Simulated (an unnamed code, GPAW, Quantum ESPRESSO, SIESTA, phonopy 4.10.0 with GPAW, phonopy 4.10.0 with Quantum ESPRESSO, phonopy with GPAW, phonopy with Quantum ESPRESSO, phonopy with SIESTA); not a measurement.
# PbSe (Clausthalite): modes at Γ in several programs

Wanted: relaxed cell and Γ modes of PbSe (Clausthalite), from more than one program.

Method: DFT LDA, plane waves, GBRV ultrasoft pseudopotentials (first level), in Quantum ESPRESSO 7.5.

Most raw output is cut from this account.

## 1. The structure

It takes space group Fm-3m (No. 225, cubic). Conventional cell: a = 6.121 Å, b = 6.121 Å, c = 6.121 Å, α = 90.00°, β = 90.00°, γ = 90.00°. Nearest to Pb lie 6 Se at 3.06 Å. Nearest to Se lie 6 Pb at 3.06 Å. Farther neighbours and most contacts between anions are not listed.

As a file:

```cif
data_structure
_symmetry_space_group_name_H-M 'Fm-3m'
_symmetry_Int_Tables_number 225
_cell_length_a 6.1213
_cell_length_b 6.1213
_cell_length_c 6.1213
_cell_angle_alpha 90.000
_cell_angle_beta 90.000
_cell_angle_gamma 90.000
_cell_volume 229.37
loop_
_atom_site_label
_atom_site_type_symbol
_atom_site_symmetry_multiplicity
_atom_site_Wyckoff_symbol
_atom_site_fract_x
_atom_site_fract_y
_atom_site_fract_z
_atom_site_occupancy
Pb1 Pb 4 a 0.00000 0.00000 0.00000 1
Se1 Se 4 b 0.50000 0.00000 0.00000 1
```

## 2. A probe with smearing

A cheap run with smearing and empty bands tells whether the crystal has a gap, which sets the smearing width and the k meshes later on.

This step: DFT LDA, scalar-relativistic, plane waves, PAW; PAW set soft_1 (unnamed code).

The input, input.yaml:

```yaml
crystal:
  lattice:
    - [0.0, 3.06065, 3.06065]
    - [3.06065, 0.0, 3.06065]
    - [3.06065, 3.06065, 0.0]
  atoms:
    - { symbol: Pb, position: [0.0, 0.0, 0.0] }
    - { symbol: Se, position: [0.5, 0.5, 0.5] }
kpoints:
  mp_grid: { grid: [6, 6, 6] }
hamiltonian:
  xc: lda
  pseudopotentials: { kind: paw, paw: { folder: soft_1 }, xc_functional: pbe }
scf:
  occupations: { method: gaussian, width: 0.1 }
output:
  forces: true
  stress: true
  eigenvalues: true
```

The run is started by

```
> dft run input.yaml --threads 4 --pin off --max-ram 9216MiB --backend cpu --events-out ev --progress --plain --runs-dir out
```

Wall time 0.39 s (4 threads of Arm Neoverse V2, shared host); peak memory 0.3 GiB; 1 s of CPU time.

Numbers from this step:

| Property | Result |
| --- | --- |
| pressure | -2.187 GPa |
| volume per atom | 28.67 Å³ |
| gap on the k-mesh | 0.1923 eV |

A gap of 0.19 eV on this mesh is too small to trust, so smearing is kept; the start stands at -2.2 GPa.

## 3. The level's own cell, Quantum ESPRESSO LDA

A level has its own equilibrium cell, which is sought here; levels that aren't relaxed below take the first one's cell. Plane waves with GBRV ultrasoft potentials: the basis doesn't move with the atoms and converges with the cutoff.

This step: DFT LDA, plane waves, GBRV ultrasoft pseudopotentials (Quantum ESPRESSO 7.5).

The input, relax.py:

```python
import os
import numpy as np
from ase.io import read, write
from ase.calculators.espresso import Espresso, EspressoProfile
from ase.constraints import FixSymmetry
from ase.optimize import BFGS
from ase.filters import FrechetCellFilter

def calculator(label):
    return Espresso(profile=EspressoProfile(command='mpirun -n 4 pw.x -nk 4', pseudo_dir=os.path.abspath('pseudo')), directory=label,
                    pseudopotentials={'Pb': 'Pb.upf', 'Se': 'Se.upf'}, kpts=(10, 10, 10),
                    input_data=dict(ecutwfc=54.0, ecutrho=324.0, occupations='smearing', smearing='fd', degauss=0.00735, conv_thr=1e-10,
                                    mixing_beta=0.7, electron_maxstep=200, tprnfor=True, tstress=True))

atoms = read('POSCAR')
atoms.set_constraint(FixSymmetry(atoms, symprec=1e-3))
atoms.calc = calculator('relax')
opt = BFGS(FrechetCellFilter(atoms), trajectory='relax.traj')
if not opt.run(fmax=0.002, steps=80):
    raise RuntimeError('relaxation not converged')
print('cell', atoms.cell.cellpar().round(4), 'volume per atom', round(atoms.get_volume() / len(atoms), 4))
```

The input, POSCAR:

```
Pb Se
 1.0000000000000000
     0.0000000000000000    3.0606499999999999    3.0606499999999999
     3.0606499999999999    0.0000000000000000    3.0606499999999999
     3.0606499999999999    3.0606499999999999    0.0000000000000000
 Pb  Se 
   1   1
Direct
  0.0000000000000000  0.0000000000000000 -0.0000000000000000
  0.5000000000000000  0.5000000000000000  0.5000000000000000
```

The run is started by

```
> python relax.py
```

Relaxation path:

| step | energy less that of the first step (eV) | volume (Å³) |
| --- | --- | --- |
| 1 | 0.0000 | 57.34 |
| 2 | -0.0061 | 56.85 |
| 3 | -0.0167 | 54.91 |
| 4 | -0.0168 | 54.99 |

| conventional cell, symmetrised | before | after | change |
| --- | --- | --- | --- |
| a (Å) | 6.121 | 6.036 | -1.4 % |
| b (Å) | 6.121 | 6.036 | -1.4 % |
| c (Å) | 6.121 | 6.036 | -1.4 % |
| volume (Å³/atom) | 28.67 | 27.49 | -4.1 % |

Final coordinates:

```
Pb Se
1.0
     0.00000    3.01821    3.01821
     3.01821    0.00000    3.01821
     3.01821    3.01821    0.00000
Pb Se
1 1
Direct
  0.00000 0.00000 0.00000
  0.50000 0.50000 0.50000
```

Worked out from the results:

| Property | Result |
| --- | --- |
| volume per atom | 27.49 Å³ |

The cutoff is raised for this step, since the stress converges more slowly than the forces and a low one would shrink the cell.

## 4. Forces on displaced atoms, Quantum ESPRESSO LDA (own cell)

At the zone centre all cells move alike, so single atoms of the unit cell are moved, by 0.02 Å along the few directions that symmetry leaves unlike.

The input, forces.py:

```python
import os
import numpy as np
from ase.io import read, write
from ase.calculators.espresso import Espresso, EspressoProfile
from glob import glob

def calculator(label):
    return Espresso(profile=EspressoProfile(command='mpirun -n 4 pw.x -nk 4', pseudo_dir=os.path.abspath('pseudo')), directory=label,
                    pseudopotentials={'Pb': 'Pb.upf', 'Se': 'Se.upf'}, kpts=(10, 10, 10),
                    input_data=dict(ecutwfc=40.0, ecutrho=240.0, occupations='smearing', smearing='fd', degauss=0.00735, conv_thr=1e-10,
                                    mixing_beta=0.7, electron_maxstep=200, tprnfor=True, tstress=False))

forces = []
for name in sorted(glob('POSCAR-*')):
    atoms = read(name, format='vasp')
    atoms.calc = calculator(name.replace('POSCAR', 'disp'))
    forces.append(atoms.get_forces())
    print(name, 'energy', round(atoms.get_potential_energy(), 6), 'eV  largest force', round(float(abs(forces[-1]).max()), 5), 'eV/A', flush=True)
np.save('forces.npy', np.array(forces))
```

The input, POSCAR:

```
Pb Se
 1.0000000000000000
     0.0000000000000000    3.0182133000000002    3.0182133000000011
     3.0182133000000011    0.0000000000000000    3.0182133000000011
     3.0182133000000011    3.0182133000000007    0.0000000000000000
 Pb  Se 
   1   1
Direct
  0.0000000000000000  0.0000000000000000  0.0000000000000000
  0.4999999999999999  0.5000000000000001  0.4999999999999999
```

The input, displace.py:

```python
import phonopy
from phonopy.interface.calculator import read_crystal_structure, write_supercells_with_displacements

cell, info = read_crystal_structure('POSCAR', interface_mode='vasp')
ph = phonopy.Phonopy(cell, supercell_matrix=[1, 1, 1], primitive_matrix='P')
ph.generate_displacements(distance=0.02)
write_supercells_with_displacements('vasp', ph.supercell, ph.supercells_with_displacements)
ph.save('phonopy_disp.yaml')
print(len(ph.supercells_with_displacements), 'displaced supercells of', len(ph.supercell), 'atoms')
```

The run is started by

```
> python displace.py
> python forces.py
```

The largest force component is 0.0094 eV/Å. The forces are taken at 40 Ry, well under the cutoff of the relaxation, so they carry a larger basis error.

## 5. Force constants by phonopy, Quantum ESPRESSO LDA (own cell)

Forces over shifts give the constants, symmetry fills in the rest, and the drift of the forces is removed so that the acoustic modes vanish at Γ.

The input, phonons.py:

```python
import numpy as np
import phonopy

ph = phonopy.load('phonopy_disp.yaml', produce_fc=False, is_nac=False)
f = np.load('forces.npy')
ph.forces = f - f.mean(axis=1, keepdims=True)
ph.produce_force_constants()
ph.symmetrize_force_constants()
ph.run_qpoints([[0, 0, 0]])
print('THz', np.round(ph.qpoints.frequencies[0], 3))
ph.set_irreps([0, 0, 0], degeneracy_tolerance=0.05)
ph.show_irreps()
```

The run is started by

```
> python phonons.py
```

Numbers from this step:

```yaml
highest_optical_zone_centre_mode_no_lo_to_term: 56.21 cm⁻¹
lowest_optical_zone_centre_mode: 56.21 cm⁻¹
```

No LO-TO term; unit eigenvectors of the mass-weighted matrix. Modes at Γ, with each element's share of the kinetic energy:

| mode | frequency (cm⁻¹) | symmetry | Pb % | Se % |
| --- | --- | --- | --- | --- |
| 1 | 0.0 | T1u | 72 | 28 |
| 2 | 0.0 | T1u | 72 | 28 |
| 3 | 0.0 | T1u | 72 | 28 |
| 4 | 56.2 | T1u | 28 | 72 |
| 5 | 56.2 | T1u | 28 | 72 |
| 6 | 56.2 | T1u | 28 | 72 |

Displacements in mode 4 (56.2 cm⁻¹), the largest set to 1:
```
Pb1  0.00  0.00 -0.38
Se2  0.00  0.00  1.00
```

The lowest optical mode at Γ lies at 56 cm⁻¹.

## 6. The level's own cell, GPAW LDA

A level has its own equilibrium cell, which is sought here; levels that aren't relaxed below take the first one's cell. Plane waves don't move with the atoms and converge with the cutoff; the PAW setups add fixed atomic parts.

This step: DFT LDA, scalar-relativistic, plane waves, GPAW PAW setups (GPAW 26.7.0).

The input, relax.py:

```python
import os
import numpy as np
from ase.io import read, write
from gpaw import GPAW, PW, FermiDirac
from ase.constraints import FixSymmetry
from ase.optimize import BFGS
from ase.filters import FrechetCellFilter

def calculator(label):
    return GPAW(mode=PW(650), xc='LDA', kpts={'size': (10, 10, 10), 'gamma': True}, occupations=FermiDirac(0.1),
                convergence={'forces': 1e-4, 'density': 1e-7}, maxiter=200, txt=label + '.txt')

atoms = read('POSCAR')
atoms.set_constraint(FixSymmetry(atoms, symprec=1e-3))
atoms.calc = calculator('relax')
opt = BFGS(FrechetCellFilter(atoms), trajectory='relax.traj')
if not opt.run(fmax=0.002, steps=80):
    raise RuntimeError('relaxation not converged')
print('cell', atoms.cell.cellpar().round(4), 'volume per atom', round(atoms.get_volume() / len(atoms), 4))
```

POSCAR is that of step 4.

The run is started by

```
> mpirun -n 4 gpaw python relax.py
```

Little changed from the start: no atom moved by 0.005 Å and no cell edge by 0.1 %.

Numbers from this step:

| Item | Value |
| --- | --- |
| volume per atom | 27.45 Å³ |

Its volume is 0.2 % below that of the first level. The cutoff is raised for this step, since the stress converges more slowly than the forces and a low one would shrink the cell.

## 7. Forces on displaced atoms, GPAW LDA (own cell)

The input, forces.py:

```python
import os
import numpy as np
from ase.io import read, write
from gpaw import GPAW, PW, FermiDirac
from glob import glob
from ase.parallel import parprint, world

def calculator(label):
    return GPAW(mode=PW(600), xc='LDA', kpts={'size': (10, 10, 10), 'gamma': True}, occupations=FermiDirac(0.1),
                convergence={'forces': 1e-4, 'density': 1e-7}, maxiter=200, txt=label + '.txt')

forces = []
for name in sorted(glob('POSCAR-*')):
    atoms = read(name, format='vasp')
    atoms.calc = calculator(name.replace('POSCAR', 'disp'))
    forces.append(atoms.get_forces())
    parprint(name, 'energy', round(atoms.get_potential_energy(), 6), 'eV  largest force', round(float(abs(forces[-1]).max()), 5), 'eV/A', flush=True)
if world.rank == 0:
    np.save('forces.npy', np.array(forces))
```

The input, POSCAR:

```
Pb Se
 1.0000000000000000
     0.0000000000000000    3.0166006999999992    3.0166007000000006
     3.0166007000000001    0.0000000000000000    3.0166007000000006
     3.0166007000000001    3.0166006999999997    0.0000000000000000
 Pb  Se 
   1   1
Direct
  0.0000000000000000  0.0000000000000000  0.0000000000000000
  0.4999999999999999  0.5000000000000001  0.4999999999999999
```

displace.py is that of step 4.

The run is started by

```
> python displace.py
> mpirun -n 4 gpaw python forces.py
```

Numbers from this step:

| Property | Result |
| --- | --- |
| net force left over, by displaced cell | 0, 0 eV/Å |

The largest force component is 0.0087 eV/Å.

## 8. From forces to phonons, GPAW LDA (own cell)

phonons.py is that of step 5.

The run is started by

```
> python phonons.py
```

Numbers from this step:

* highest optical zone-centre mode (no LO-TO term): 54.06 cm⁻¹
* lowest optical zone-centre mode: 54.06 cm⁻¹

No LO-TO term; unit eigenvectors of the mass-weighted matrix. Modes at Γ, with each element's share of the kinetic energy:

| mode | frequency (cm⁻¹) | symmetry | Pb % | Se % |
| --- | --- | --- | --- | --- |
| 1 | 0.0 | T1u | 72 | 28 |
| 2 | 0.0 | T1u | 72 | 28 |
| 3 | 0.0 | T1u | 72 | 28 |
| 4 | 54.1 | T1u | 28 | 72 |
| 5 | 54.1 | T1u | 28 | 72 |
| 6 | 54.1 | T1u | 28 | 72 |

The highest optical mode goes from 56.2 cm⁻¹ in the first level to 54.1 cm⁻¹, in a cell 0.2 % smaller.

## 9. The two compared: Quantum ESPRESSO LDA GBRV ultrasoft 40 (own cell) and GPAW LDA 600 (own cell)

Modes are matched by rank at each shared wavevector, so modes of unlike symmetry can be paired where their order differs.

Numbers from this step:

* root-mean-square difference: 2.15 cm⁻¹
* largest difference: 2.15 cm⁻¹

Mode numbers are those of the first run; the acoustic modes at Γ are left out. Frequencies side by side, by row:

| q (reciprocal lattice) | mode | Quantum ESPRESSO LDA GBRV ultrasoft 40 (own cell) (cm⁻¹) | GPAW LDA 600 (own cell) (cm⁻¹) |
| --- | --- | --- | --- |
| 0 0 0 | 4 | 56.21 | 54.06 |
| 0 0 0 | 5 | 56.21 | 54.06 |
| 0 0 0 | 6 | 56.21 | 54.06 |

The largest difference on the solved modes is 2.1 cm⁻¹, 3.8 % of the first level's highest frequency.

## 10. Relaxing the cell, SIESTA LDA DZP

A level has its own equilibrium cell, which is sought here; levels that aren't relaxed below take the first one's cell. Strictly confined atomic orbitals (DZP) keep the basis small; forces then carry an error of the basis and a ripple from the real-space grid.

This step: DFT LDA, numerical atomic orbitals (DZP), PseudoDojo norm-conserving pseudopotentials converted to PSML (SIESTA 5.4.2).

The input, relax.py:

```python
import os
import numpy as np
from ase.io import read, write
from ase.units import Rydberg
from ase.calculators.siesta import Siesta
from ase.calculators.siesta.parameters import Species
from ase.constraints import FixSymmetry
from ase.optimize import BFGS
from ase.filters import FrechetCellFilter

def calculator(label):
    return Siesta(label='siesta', directory=label, command='mpirun -n 4 siesta < PREFIX.fdf > PREFIX.out', xc='PW92', basis_set='DZP',
                  energy_shift=0.005 * Rydberg, mesh_cutoff=800 * Rydberg, spin='non-polarized', pseudo_path=os.path.abspath('pseudo'), symlink_pseudos=True,
                  species=[Species(symbol=e, basis_set='DZP', pseudopotential=e + '.psml') for e in ['Pb', 'Se']],
                  fdf_arguments={'kgrid.MonkhorstPack': ['10 0 0 0.0', '0 10 0 0.0', '0 0 10 0.0'], 'SCF.DM.Tolerance': 1e-6, 'MaxSCFIterations': 200, 'SCF.MustConverge': True,
                                 'ElectronicTemperature': '0.1 eV', 'SCF.Mixer.Weight': 0.2, 'SCF.Mixer.History': 8, 'Diag.ParallelOverK': True,
                                 'Grid.CellSampling': ['0.5 0.5 0.0', '0.5 0.0 0.5', '0.0 0.5 0.5']})

atoms = read('POSCAR')
atoms.set_constraint(FixSymmetry(atoms, symprec=1e-3))
atoms.calc = calculator('relax')
opt = BFGS(FrechetCellFilter(atoms), trajectory='relax.traj')
if not opt.run(fmax=0.002, steps=80):
    raise RuntimeError('relaxation not converged')
print('cell', atoms.cell.cellpar().round(4), 'volume per atom', round(atoms.get_volume() / len(atoms), 4))
```

The input, POSCAR:

```
Pb Se
 1.0000000000000000
     0.0000000000000000    3.0182133000000002    3.0182133000000011
     3.0182133000000011    0.0000000000000000    3.0182133000000011
     3.0182133000000011    3.0182133000000007    0.0000000000000000
 Pb  Se 
   1   1
Direct
  0.0000000000000000  0.0000000000000000  0.0000000000000000
  0.4999999999999999  0.5000000000000001  0.4999999999999999
```

The run is started by

```
> python relax.py
```

Step by step:

| step | energy less that of the first step (eV) | volume (Å³) |
| --- | --- | --- |
| 1 | 0.0000 | 54.99 |
| 2 | -0.0039 | 55.37 |
| 3 | -0.0089 | 56.54 |
| 4 | -0.0089 | 56.56 |

| conventional cell, symmetrised | before | after | change |
| --- | --- | --- | --- |
| a (Å) | 6.036 | 6.093 | +0.9 % |
| b (Å) | 6.036 | 6.093 | +0.9 % |
| c (Å) | 6.036 | 6.093 | +0.9 % |
| volume (Å³/atom) | 27.49 | 28.28 | +2.9 % |

Final coordinates:

```
Pb Se
1.0
     0.00000    3.04668    3.04668
     3.04668    0.00000    3.04668
     3.04668    3.04668    0.00000
Pb Se
1 1
Direct
  0.00000 0.00000 0.00000
  0.50000 0.50000 0.50000
```

Worked out from the results:

| Item | Value |
| --- | --- |
| volume per atom | 28.28 Å³ |

Its volume is 2.9 % above that of the first level.

(Continued in part 2 of 2.)

[Host names and launcher messages were left out of these logs when they were recorded.]

[Logs are printed without paths, hosts, clocks, repeated set-up lines and the standing remarks that a program may print on its own settings, such as how far it seeks lower states.]

[Hosts, paths, dates, database ids (printed as entryN), source tags and the programs' standing remarks are cut or masked in the printed files.]
